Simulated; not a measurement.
# What goes wrong in a band-gap calculation: BaTiO3 (P4mm)

A sound r2SCAN run on BaTiO3 (P4mm) is set beside faulty ones.

Program: an electronic-structure code. Level of theory: DFT, r2SCAN, plane waves, PAW. Results are calculated unless marked as measured.

The database entry behind the starting cell differs from later determinations by our own check (c/a about 0.6 % short), so it need not match the best structure at ambient conditions.

## (1) Set-up

Symmetry: P4mm, No. 99, tetragonal system. Conventional cell: a = 4.000 Å, b = 4.000 Å, c = 4.018 Å, α = 90.00°, β = 90.00°, γ = 90.00°. Nearest to Ba lie 12 O at 2.79 to 2.88 Å. Ti has 6 O at 1.89 to 2.13 Å nearest. Nearest to O lie 2 Ti at 1.89 to 2.13 Å and 4 Ba at 2.83 Å. Nearest to O lie 2 Ti at 2.00 Å and 4 Ba at 2.79 to 2.88 Å. Farther neighbours and most contacts between anions are not listed.

The cell and positions come from the Crystallography Open Database and are kept as given unless a step says otherwise. Spin-orbit coupling is left out unless a step names it. The default PAW set here is soft_2. Its files were made with PBE.

## (2) The sound run: r2SCAN bands

Levels along a band path, at the cheap level, show where the edges lie and whether the meshes to come will hold them.

The input, input.yaml:

```yaml
crystal:
  lattice:
    - [3.9998, 0.0, 0.0]
    - [0.0, 3.9998, 0.0]
    - [0.0, 0.0, 4.018]
  atoms:
    - { symbol: Ba, position: [0.0, 0.0, 0.0] }
    - { symbol: Ti, position: [0.5, 0.5, 0.49] }
    - { symbol: O, position: [0.5, 0.5, 0.019] }
    - { symbol: O, position: [0.5, 0.0, 0.517] }
    - { symbol: O, position: [0.0, 0.5, 0.517] }
kpoints:
  mp_grid: { grid: [6, 6, 6] }
  band_path:
    path:
      - [[0.0, 0.0, 0.0], [0.0, 0.5, 0.0], [0.5, 0.5, 0.0], [0.0, 0.0, 0.0], [0.0, 0.0, 0.5], [0.0, 0.5, 0.5], [0.5, 0.5, 0.5], [0.0, 0.0, 0.5]]
      - [[0.0, 0.5, 0.0], [0.0, 0.5, 0.5]]
      - [[0.5, 0.5, 0.0], [0.5, 0.5, 0.5]]
    npoints: 10
hamiltonian:
  xc: r2scan
scf:
  occupations: { method: fermi_dirac, width: 0.02 }
  n_extra_bands: 5
output:
  eigenvalues: true
  forces: true
  stress: true
  write_density: true
  write_potential: true
  elf: true
  volumetric_format: npy
```

Started as:

```console
$ dft run input.yaml --threads 3 --pin off --max-ram 64512MiB --backend cuda --events-out ev --progress --plain --runs-dir out --devices 1 --max-vram 24GiB  # rebuilt from the run's record
```

Numbers of over 12 decimals in the logs are rounded to 6 here.

Output:

```text
scf.n_extra_bands = 5 over 20 filled bands (N_el = 40.0): the run solves 25 bands
GPUs: using 1 of 1 available (devices: 1).
Engine: dft, x86_64-unknown-linux-gnu
Pseudopotentials: kind: paw
Pseudopotential: Ba, paw, valence charge 10, recommended cutoff 500 eV (meta_gga), Ba.paw
Pseudopotential: Ti, paw, valence charge 12, recommended cutoff 500 eV (meta_gga), Ti.paw
Pseudopotential: O, paw, valence charge 6, recommended cutoff 500 eV (meta_gga), O.paw
Functional definition: r2SCAN
  parameter k0 = 0.174
  parameter k1 = 0.065
  parameter a1 = 4.9479
  exchange = r2scan_x(k0 = k0, k1 = k1, a1 = a1)
  correlation = r2scan_c
device memory: the entry about to start is reckoned to put 2.4 GiB on a device that reports 72.5 GiB free (of which the cap on the GPU budget leaves the run 24.0 GiB)
GPU FFT provider: cuFFT
GPU libraries: cuBLAS 13.8.2, cuFFT 12.4.0, cuSOLVER 12.3.4
Crystal: 5 atoms, lattice volume = 64.282 Å³
Basis set: ecut = 500 eV, 1647 PW (Γ), exchange–correlation on 120×120×120 points (64 copies of the dense FFT grid, shifted against one another)
Bands: 25, of which v1, the nominal top of the filled ones, is band 20 counted from 1 (19 counted from 0)
Symmetry: 8 space group operations
Space group: P4mm (ITA 99), of the structure as read, at distance tolerance 4.0e-5 Å
k-points: 40 of 216 (time reversal used)
Non-local potential: Ba, projectors of the file, l = 0: 3, l = 1: 2, l = 2: 2, l = 3: 2
Non-local potential: Ti, projectors of the file, l = 0: 3, l = 1: 2, l = 2: 3, l = 3: 1
Non-local potential: O, projectors of the file, l = 0: 2, l = 1: 2, l = 2: 1
PAW form: soft (Blöchl's): semilocal exchange-correlation on the pseudo side does not see the compensation charge
PAW frozen core: Ba, regenerated for the run's functional (the file was generated under x = pbe(κ = 0.804, μ = 0.219515), c = pbe(β = 0.066725))
PAW frozen core: Ti, regenerated for the run's functional (the file was generated under x = pbe(κ = 0.804, μ = 0.219515), c = pbe(β = 0.066725))
PAW frozen core: O, regenerated for the run's functional (the file was generated under x = pbe(κ = 0.804, μ = 0.219515), c = pbe(β = 0.066725))
PAW one-centre angular grid: Ba, 302 points (default); XC on 160 Gauss nodes
PAW one-centre angular grid: Ti, 590 points (default); XC on 160 Gauss nodes
PAW one-centre angular grid: O, 302 points (default); XC on 160 Gauss nodes
Initial density: superposition of atomic densities (neutral atoms: chi_scale 0, normalization atom), corrected by the library's trained network
Initial wavefunctions: pseudopotential atomic-orbital guess
GPU buffer pool allocated for 27000 grid points (all kernels)
GPU transforms: local potential and band sums: pruned to the plane-wave sphere, on 30×30×30
[...]
SCF iter   5: F=—  HF=-10183.806463 eV  |F-HF|=—  |Δ(HF+E_count)|=   2.06e-4  Δρ=3.33e-4  dr2=5.55e-5  dr2_τ=4.92e-6  ethr=2.56e-6  ⟨swp⟩=2.3  Hψ=1339  notcnv=0  defer=40
SCF iter   6: F=—  HF=-10183.806471 eV  |F-HF|=—  |Δ(HF+E_count)|=   8.64e-6  Δρ=1.67e-4  dr2=1.58e-5  dr2_τ=2.14e-6  ethr=1.39e-7  ⟨swp⟩=2.0  Hψ=1553  notcnv=0  defer=40
SCF iter   7: F=—  HF=-10183.806469 eV  |F-HF|=—  |Δ(HF+E_count)|=   2.28e-6  Δρ=5.39e-5  dr2=2.10e-6  dr2_τ=1.06e-7  ethr=3.95e-8  ⟨swp⟩=2.0  Hψ=1448  notcnv=0  defer=40
SCF iter   8: F=—  HF=-10183.806469 eV  |F-HF|=—  |Δ(HF+E_count)|=   1.02e-7  Δρ=1.71e-5  dr2=2.15e-7  dr2_τ=1.38e-8  ethr=5.25e-9  ⟨swp⟩=2.1  Hψ=1434  notcnv=0  defer=40
SCF iter   9: F=-10183.806469 eV  HF=-10183.806469 eV  |F-HF|=1.13e-8  |Δ(HF+E_count)|=   2.63e-8  Δρ=4.37e-6  dr2=1.35e-8  dr2_τ=2.52e-10  ethr=2.50e-10  ⟨swp⟩=14.2  Hψ=9175  notcnv=0
SCF 1 converged in 9 iterations: F = -10183.806469 eV  dr2 = 1.35e-8
[...]
device memory: the entry about to start is reckoned to put 2.9 GiB on a device that reports 75.2 GiB free (of which the cap on the GPU budget leaves the run 24.0 GiB)
NSCF: frozen V_eff on 93 k-points, pencils in batches of 32, up to order 112
SCF converged after 9 iterations
Free energy (F): -10183.806469 eV
Harris-Foulkes:  -10183.806469 eV  (|F-HF|=1.13e-8)
Internal energy: -10183.806469 eV  (E = F + TS)
E sigma→0 (E₀):  -10183.806469 eV
Fermi energy:    11.090424 eV
--- Per-component energies (eV) ---
  E_band       = -175.262025
  E_kinetic    = 973.521018
  E_local      = -2099.784735  (includes V_loc(G=0)·N_el)
  E_nonlocal   = 199.427225
  E_hartree    = 819.889487
  E_xc         = -475.316486
  E_vxc        = -604.225219  (∫ρ·V_xc dr)
  E_paw        = -6784.889241  (= ΣΔE_a)
  E_vpaw       = -320.737798  (= ΣTr[D̂ρ^β])
  E_aug_tail   = 0.003065  (compensation charges beyond the density's cutoff)
  E_vtau       = 36.755432  (kinetic-family band-sum trace: ∫τ·v_τ [+ j·A + Jᵃ·Aᵃ] dr)
  E_ewald      = -2816.377938
  E_core_change = -0.278864  (= ΣΔE_core)
  E_smearing   = -0.000000  (= −TS)
  E_closure    = 0.000000  (closes the sum)
  Σ components = -10183.806469   (vs F -10183.806469, Δ=0.00e0)
--- Forces (eV/Å), atoms counted from 1 ---
  atom   1  Ba     0.00000000     0.00000000     0.05642413
  atom   2  Ti    -0.00000000     0.00000000    -0.17433526
  atom   3  O      0.00000000     0.00000000     0.39285599
  atom   4  O     -0.00000000     0.00000000    -0.13749421
  atom   5  O     -0.00000000    -0.00000000    -0.13749421
  max |Σ_I F_I| component: 4.36e-5 eV/Å
--- Stress (GPa, compression-positive) ---
       -1.068770       0.000000       0.000000
        0.000000      -1.068770       0.000000
        0.000000       0.000000      -0.207123
  P = ⅓ Tr σ = -0.7816 GPa (-7.816 kbar)
--- Band table (eV; the first three rows and the last of 40) ---
  k-point 0: bands = [... 16 lower, 8.8055, 9.7105, 9.7360, 9.7360, 12.1780, 12.3806, 12.3806, 14.3031, ... 1 higher]
  k-point 1: bands = [... 16 lower, 8.6047, 9.1668, 9.6136, 9.6136, 12.2072, 12.8059, 12.8059, 14.3025, ... 1 higher]
  k-point 2: bands = [... 16 lower, 8.2498, 8.4047, 9.3972, 9.3972, 12.2672, 13.5573, 13.5573, 14.3029, ... 1 higher]
  k-point 39: bands = [... 16 lower, 7.6147, 9.9047, 9.9047, 9.9921, 14.5352, 14.5352, 14.5388, 17.2631, ... 1 higher]
```

Elapsed: 4.7 s, on 1 × NVIDIA H100 80GB HBM3 (shared by 3 runs) with 3 threads of AMD EPYC 7R13 (Zen 3), shared host; peak memory 1.1 GiB.

This step gave:

```yaml
pressure: -0.7816 GPa
filled_bands: 20
gap: 2.186 eV
valence_top_at: A
conduction_bottom_at: Γ
least_direct_gap: 2.442 eV
```

The gap is indirect, with the least direct gap 0.26 eV higher.

## (3) Faulty input 1

input.yaml, the sections that differ from step 2:

```yaml
kpoints:
  mp_grid: { grid: [6, 6, 6] }
  band_path:
    path:
      - [0.0, 0.0, 0.0]
      - [0.0, 0.5, 0.0]
      - [0.5, 0.5, 0.0]
      - [0.0, 0.0, 0.5]
      - [0.0, 0.5, 0.5]
      - [0.5, 0.5, 0.5]
    npoints: 1
scf:
  occupations: { method: fermi_dirac, width: 0.02 }
  n_extra_bands: 5
  max_iter: 60
basis:
  ecutwfc: 100
# crystal, hamiltonian, output: as in step 2
```

Output:

```text
Warning: basis.ecutwfc = 100 eV is below the records' recommended 500 eV, and the density's cutoff is lower with it unless basis.ecutrho_ratio is high enough to keep the records' density cutoff: compare with a run at a higher cutoff
[...]
GPUs: using 1 of 1 available (devices: 1).
[...]
GPU FFT provider: cuFFT
GPU libraries: cuBLAS 13.8.2, cuFFT 12.4.0, cuSOLVER 12.3.4
Crystal: 5 atoms, lattice volume = 64.282 Å³
Basis set: ecut = 100 eV, 147 PW (Γ), exchange–correlation on 60×60×60 points (64 copies of the dense FFT grid, shifted against one another)
Bands: 25, of which v1, the nominal top of the filled ones, is band 20 counted from 1 (19 counted from 0)
Symmetry: 8 space group operations
[...]
k-points: 40 of 216 (time reversal used)
[...]
GPU buffer pool allocated for 3375 grid points (all kernels)
[...]
SCF iter   1: F=—  HF=-10007.727893 eV  |F-HF|=—  |Δ(HF+E_count)|=         —  Δρ=5.41e-1  dr2=1.24e2  dr2_τ=1.21e1  ethr=1.77e-3  ⟨swp⟩=6.6  Hψ=5110  notcnv=0
[...]
SCF iter   9: F=-9942.487592 eV  HF=-9942.487592 eV  |F-HF|=1.98e-10  |Δ(HF+E_count)|=   2.40e-8  Δρ=1.06e-6  dr2=5.87e-10  dr2_τ=2.88e-11  ethr=2.18e-10  ⟨swp⟩=4.2  Hψ=4961  notcnv=0
SCF 1 converged in 9 iterations: F = -9942.487592 eV  dr2 = 5.87e-10
[...]
NSCF: frozen V_eff on 6 k-points
SCF converged after 9 iterations
Free energy (F): -9942.487592 eV
[...]
Internal energy: -9942.487227 eV  (E = F + TS)
E sigma→0 (E₀):  -9942.487409 eV
Entropy (-TS):   -0.000364 eV (-0.073 meV/atom)
Fermi energy:    14.356628 eV
[...]
--- Forces (eV/Å), atoms counted from 1 ---
  atom   1  Ba     0.00000000     0.00000000     0.93834121
  atom   2  Ti    -0.00000000     0.00000000    -5.69688721
  atom   3  O      0.00000000     0.00000000     6.88031362
  atom   4  O     -0.00000000    -0.00000000    -1.05669617
  atom   5  O     -0.00000000     0.00000000    -1.05669617
  max |Σ_I F_I| component: 8.38e-3 eV/Å
--- Stress (GPa, compression-positive) ---
      -12.464493       0.000000      -0.000000
        0.000000     -12.464493       0.000000
       -0.000000       0.000000     -25.740797
  P = ⅓ Tr σ = -16.8899 GPa (-168.899 kbar)
--- Band table (eV; the first three rows and the last of 40) ---
  k-point 0: bands = [... 16 lower, 9.1573, 13.5893, 14.3367, 14.3367, 15.3016, 15.4389, 15.4389, 16.2854, ... 1 higher]
  k-point 1: bands = [... 16 lower, 10.4170, 11.8280, 13.2774, 13.2774, 15.3440, 16.3700, 16.4172, 16.4172, ... 1 higher]
  k-point 2: bands = [... 16 lower, 10.0985, 10.4692, 10.4692, 10.9053, 14.4657, 15.7551, 17.5099, 18.8863, ... 1 higher]
  k-point 39: bands = [... 16 lower, 9.9431, 13.3638, 13.3638, 13.4289, 18.8539, 18.9069, 18.9069, 20.5821, ... 1 higher]
```

Wall time 3.9 s (1 × NVIDIA H100 80GB HBM3 (shared by 3 runs) with 3 threads); peak memory 0.97 GiB; 4.1 s of CPU time.

It printed:

```
Fermi energy     : 14.36 eV
pressure         : -16.89 GPa
gap              : 0.01822 eV
least direct gap : 0.9649 eV
```

**Question.** What is the fault?

The run ended normally, though the input holds a fault or crude settings.

The fault: cutoff far too low. The basis can't hold the pseudo-orbitals, so levels and energy are far off. The gap by band count reads 0.02 eV against 2.19 eV.

## (4) Faulty input 2

input.yaml, the sections that differ from step 3:

```yaml
crystal:
  lattice:
    - [7.5585264548, 0.0, 0.0]
    - [0.0, 7.5585264548, 0.0]
    - [0.0, 0.0, 7.5929194698]
  atoms:
    - { symbol: Ba, position: [0.0, 0.0, 0.0] }
    - { symbol: Ti, position: [0.5, 0.5, 0.49] }
    - { symbol: O, position: [0.5, 0.5, 0.019] }
    - { symbol: O, position: [0.5, 0.0, 0.517] }
    - { symbol: O, position: [0.0, 0.5, 0.517] }
kpoints:
  mp_grid: { grid: [2, 2, 2] }
scf:
  occupations: { method: fermi_dirac, width: 0.1 }
  n_extra_bands: 5
  max_iter: 50
# hamiltonian, output: as in step 3
# basis: removed
```

Output:

```text
scf.n_extra_bands = 5 over 20 filled bands (N_el = 40.0): the run solves 25 bands
GPUs: using 1 of 1 available (devices: 1).
Engine: dft, x86_64-unknown-linux-gnu
Pseudopotentials: kind: paw
Pseudopotential: Ba, paw, valence charge 10, recommended cutoff 500 eV (meta_gga), Ba.paw
Pseudopotential: Ti, paw, valence charge 12, recommended cutoff 500 eV (meta_gga), Ti.paw
Pseudopotential: O, paw, valence charge 6, recommended cutoff 500 eV (meta_gga), O.paw
Functional definition: r2SCAN
  parameter k0 = 0.174
  parameter k1 = 0.065
  parameter a1 = 4.9479
  exchange = r2scan_x(k0 = k0, k1 = k1, a1 = a1)
  correlation = r2scan_c
device memory: the entry about to start is reckoned to put 4.6 GiB on a device that reports 71.4 GiB free (of which the cap on the GPU budget leaves the run 24.0 GiB)
GPU FFT provider: cuFFT
GPU libraries: cuBLAS 13.8.2, cuFFT 12.4.0, cuSOLVER 12.3.4
Crystal: 5 atoms, lattice volume = 433.794 Å³
Basis set: ecut = 500 eV, 11051 PW (Γ), exchange–correlation on 240×240×240 points (64 copies of the dense FFT grid, shifted against one another)
Bands: 25, of which v1, the nominal top of the filled ones, is band 20 counted from 1 (19 counted from 0)
Symmetry: 8 space group operations
Space group: P4mm (ITA 99), of the structure as read, at distance tolerance 7.6e-5 Å
k-points: 6 of 8
Non-local potential: Ba, projectors of the file, l = 0: 3, l = 1: 2, l = 2: 2, l = 3: 2
Non-local potential: Ti, projectors of the file, l = 0: 3, l = 1: 2, l = 2: 3, l = 3: 1
Non-local potential: O, projectors of the file, l = 0: 2, l = 1: 2, l = 2: 1
PAW form: soft (Blöchl's): semilocal exchange-correlation on the pseudo side does not see the compensation charge
PAW frozen core: Ba, regenerated for the run's functional (the file was generated under x = pbe(κ = 0.804, μ = 0.219515), c = pbe(β = 0.066725))
PAW frozen core: Ti, regenerated for the run's functional (the file was generated under x = pbe(κ = 0.804, μ = 0.219515), c = pbe(β = 0.066725))
PAW frozen core: O, regenerated for the run's functional (the file was generated under x = pbe(κ = 0.804, μ = 0.219515), c = pbe(β = 0.066725))
PAW one-centre angular grid: Ba, 302 points (default); XC on 160 Gauss nodes
PAW one-centre angular grid: Ti, 590 points (default); XC on 160 Gauss nodes
PAW one-centre angular grid: O, 302 points (default); XC on 160 Gauss nodes
Initial density: superposition of atomic densities (neutral atoms: chi_scale 0, normalization atom), corrected by the library's trained network
Initial wavefunctions: pseudopotential atomic-orbital guess
GPU buffer pool allocated for 216000 grid points (all kernels)
GPU transforms: local potential and band sums: pruned to the plane-wave sphere, on 60×60×60
Functional: x = r2scan, c = r2scan; τ floored in thin density (d = 2e-4 eV/Å³)
[...]
SCF iter   4: F=—  HF=-10155.784198 eV  |F-HF|=—  |Δ(HF+E_count)|=    1.54e0  Δρ=1.79e-1  dr2=3.20e2  dr2_τ=8.12e0  ethr=1.77e-3  ⟨swp⟩=2.0  Hψ=279  notcnv=0  recentre
SCF iter   5: F=—  HF=-10154.130901 eV  |F-HF|=—  |Δ(HF+E_count)|=    1.65e0  Δρ=5.92e-2  dr2=3.35e1  dr2_τ=8.95e-1  ethr=1.77e-3  ⟨swp⟩=2.3  Hψ=294  notcnv=0
SCF iter   6: F=—  HF=-10153.600362 eV  |F-HF|=—  |Δ(HF+E_count)|=   5.31e-1  Δρ=4.05e-2  dr2=1.71e1  dr2_τ=3.45e-1  ethr=1.77e-3  ⟨swp⟩=3.5  Hψ=363  notcnv=0
SCF iter   7: F=—  HF=-10155.678998 eV  |F-HF|=—  |Δ(HF+E_count)|=    2.08e0  Δρ=6.20e-2  dr2=3.96e1  dr2_τ=9.45e-1  ethr=1.77e-3  ⟨swp⟩=7.2  Hψ=806  notcnv=0  recentre
SCF iter   8: F=—  HF=-10154.854487 eV  |F-HF|=—  |Δ(HF+E_count)|=   8.25e-1  Δρ=6.18e-2  dr2=3.69e1  dr2_τ=9.19e-1  ethr=1.77e-3  ⟨swp⟩=4.2  Hψ=397  notcnv=0  defer=2
SCF iter   9: F=—  HF=-10154.664615 eV  |F-HF|=—  |Δ(HF+E_count)|=   1.90e-1  Δρ=6.11e-2  dr2=3.63e1  dr2_τ=9.15e-1  ethr=1.77e-3  ⟨swp⟩=1.0  Hψ=158  notcnv=0
SCF iter  10: F=—  HF=-10153.985041 eV  |F-HF|=—  |Δ(HF+E_count)|=   6.80e-1  Δρ=5.39e-2  dr2=2.89e1  dr2_τ=6.87e-1  ethr=1.77e-3  ⟨swp⟩=1.8  Hψ=165  notcnv=0
[...]
SCF iter  41: F=-10153.225300 eV  HF=-10153.225387 eV  |F-HF|=8.71e-5  |Δ(HF+E_count)|=   6.85e-5  Δρ=1.66e-4  dr2=1.19e-4  dr2_τ=5.02e-6  ethr=6.44e-8  ⟨swp⟩=2.3  Hψ=299  notcnv=0  recentre
SCF iter  42: F=-10153.225316 eV  HF=-10153.225381 eV  |F-HF|=6.55e-5  |Δ(HF+E_count)|=   5.18e-6  Δρ=1.59e-4  dr2=9.74e-5  dr2_τ=4.46e-6  ethr=6.44e-8  ⟨swp⟩=1.0  Hψ=150  notcnv=0
SCF iter  43: F=-10153.225458 eV  HF=-10153.225453 eV  |F-HF|=5.04e-6  |Δ(HF+E_count)|=   7.16e-5  Δρ=1.56e-4  dr2=4.31e-5  dr2_τ=1.89e-6  ethr=6.44e-8  ⟨swp⟩=2.2  Hψ=295  notcnv=0
SCF iter  44: F=-10153.225444 eV  HF=-10153.225530 eV  |F-HF|=8.68e-5  |Δ(HF+E_count)|=   7.73e-5  Δρ=2.01e-4  dr2=1.53e-4  dr2_τ=4.72e-6  ethr=6.44e-8  ⟨swp⟩=2.3  Hψ=298  notcnv=0  recentre
SCF iter  45: F=-10153.225104 eV  HF=-10153.225404 eV  |F-HF|=2.99e-4  |Δ(HF+E_count)|=   1.27e-4  Δρ=2.55e-4  dr2=3.75e-4  dr2_τ=1.16e-5  ethr=6.44e-8  ⟨swp⟩=3.0  Hψ=303  notcnv=0
SCF iter  46: F=-10153.225177 eV  HF=-10153.225399 eV  |F-HF|=2.22e-4  |Δ(HF+E_count)|=   4.43e-6  Δρ=2.30e-4  dr2=2.88e-4  dr2_τ=8.99e-6  ethr=6.44e-8  ⟨swp⟩=1.0  Hψ=158  notcnv=0
SCF iter  47: F=-10153.225404 eV  HF=-10153.225410 eV  |F-HF|=5.87e-6  |Δ(HF+E_count)|=   1.09e-5  Δρ=1.55e-4  dr2=4.97e-5  dr2_τ=1.96e-6  ethr=6.44e-8  ⟨swp⟩=2.2  Hψ=289  notcnv=0
SCF iter  48: F=-10153.225473 eV  HF=-10153.225494 eV  |F-HF|=2.07e-5  |Δ(HF+E_count)|=   8.37e-5  Δρ=1.67e-4  dr2=7.26e-5  dr2_τ=3.59e-6  ethr=6.44e-8  ⟨swp⟩=4.7  Hψ=790  notcnv=0
SCF iter  49: F=-10153.225344 eV  HF=-10153.225338 eV  |F-HF|=5.55e-6  |Δ(HF+E_count)|=   1.56e-4  Δρ=1.28e-4  dr2=2.75e-5  dr2_τ=1.83e-6  ethr=6.44e-8  ⟨swp⟩=3.2  Hψ=597  notcnv=0
SCF iter  50: F=-10153.225220 eV  HF=-10153.225207 eV  |F-HF|=1.33e-5  |Δ(HF+E_count)|=   1.31e-4  Δρ=1.13e-4  dr2=1.37e-5  dr2_τ=8.13e-7  ethr=6.44e-8  ⟨swp⟩=2.5  Hψ=567  notcnv=0
Error: did not converge after 50 iterations: dr2 = 1.37e-5 (threshold 1.00e-7), under the density mixer `msr1`, which `scf.mixing.algorithm: auto` chose by the deck's other keys (type `scf.mixing.algorithm: msr1` to keep it); the highest band holds charge, and too few bands can keep an SCF from converging: raise `scf.n_extra_bands` (try 30 bands in all); raise `scf.max_iter`, which need not help a stalled SCF, or adj [...]
```

Elapsed: 11 s, on 1 × NVIDIA H100 80GB HBM3 (shared by 3 runs) with 3 threads; peak memory 1 GiB.

**Question.** What is the fault?

Residual by cycle:

cycle, log10 residual and a bar from the least value:
```
        1        1.8 ##############################
        5        1.5 #############################
       10        1.5 #############################
       14        0.7 #########################
       19       -0.6 ###################
       23        0.1 ######################
       28       -2.1 ############
       32       -0.8 ##################
       37       -2.5 ###########
       41       -3.9 ####
       46       -3.5 ######
       50       -4.9
```

No converged result was reached; the numbers in the log don't describe the system.

After 50 cycles the residual stands at 1.4e-5, still falling. The cap of 50 cycles in the input ended the loop.

The program's message: “Error: did not converge after 50 iterations: dr2 = 1.37e-5 (threshold 1.00e-7), under the density mixer `msr1`, which `scf.mixing.algorithm: auto` chose by the deck's other keys (type `scf.mixing.algo …”

The fault: lattice typed in bohr. The numbers were read as ångström, so the cell is 1.89 times too long in every direction and the atoms are nearly free.

[end of part 1 of 2]

[Paths, hosts, dates, memory and timing lines, banners, echoed tables and standing remarks are left out of the program output.]

[Logs are printed without paths, hosts, clocks, repeated set-up lines and the standing remarks that a program may print on its own settings, such as how far it seeks lower states.]

[Runs of the session that timed out or met a known fault of the program may be left out.]

[Cells called generated may have been cut or substituted from an entry of the Crystallography Open Database or the Materials Project.]

[Hosts, paths, dates, database ids (printed as entryN), source tags and the programs' standing remarks are cut or masked in the printed files.]
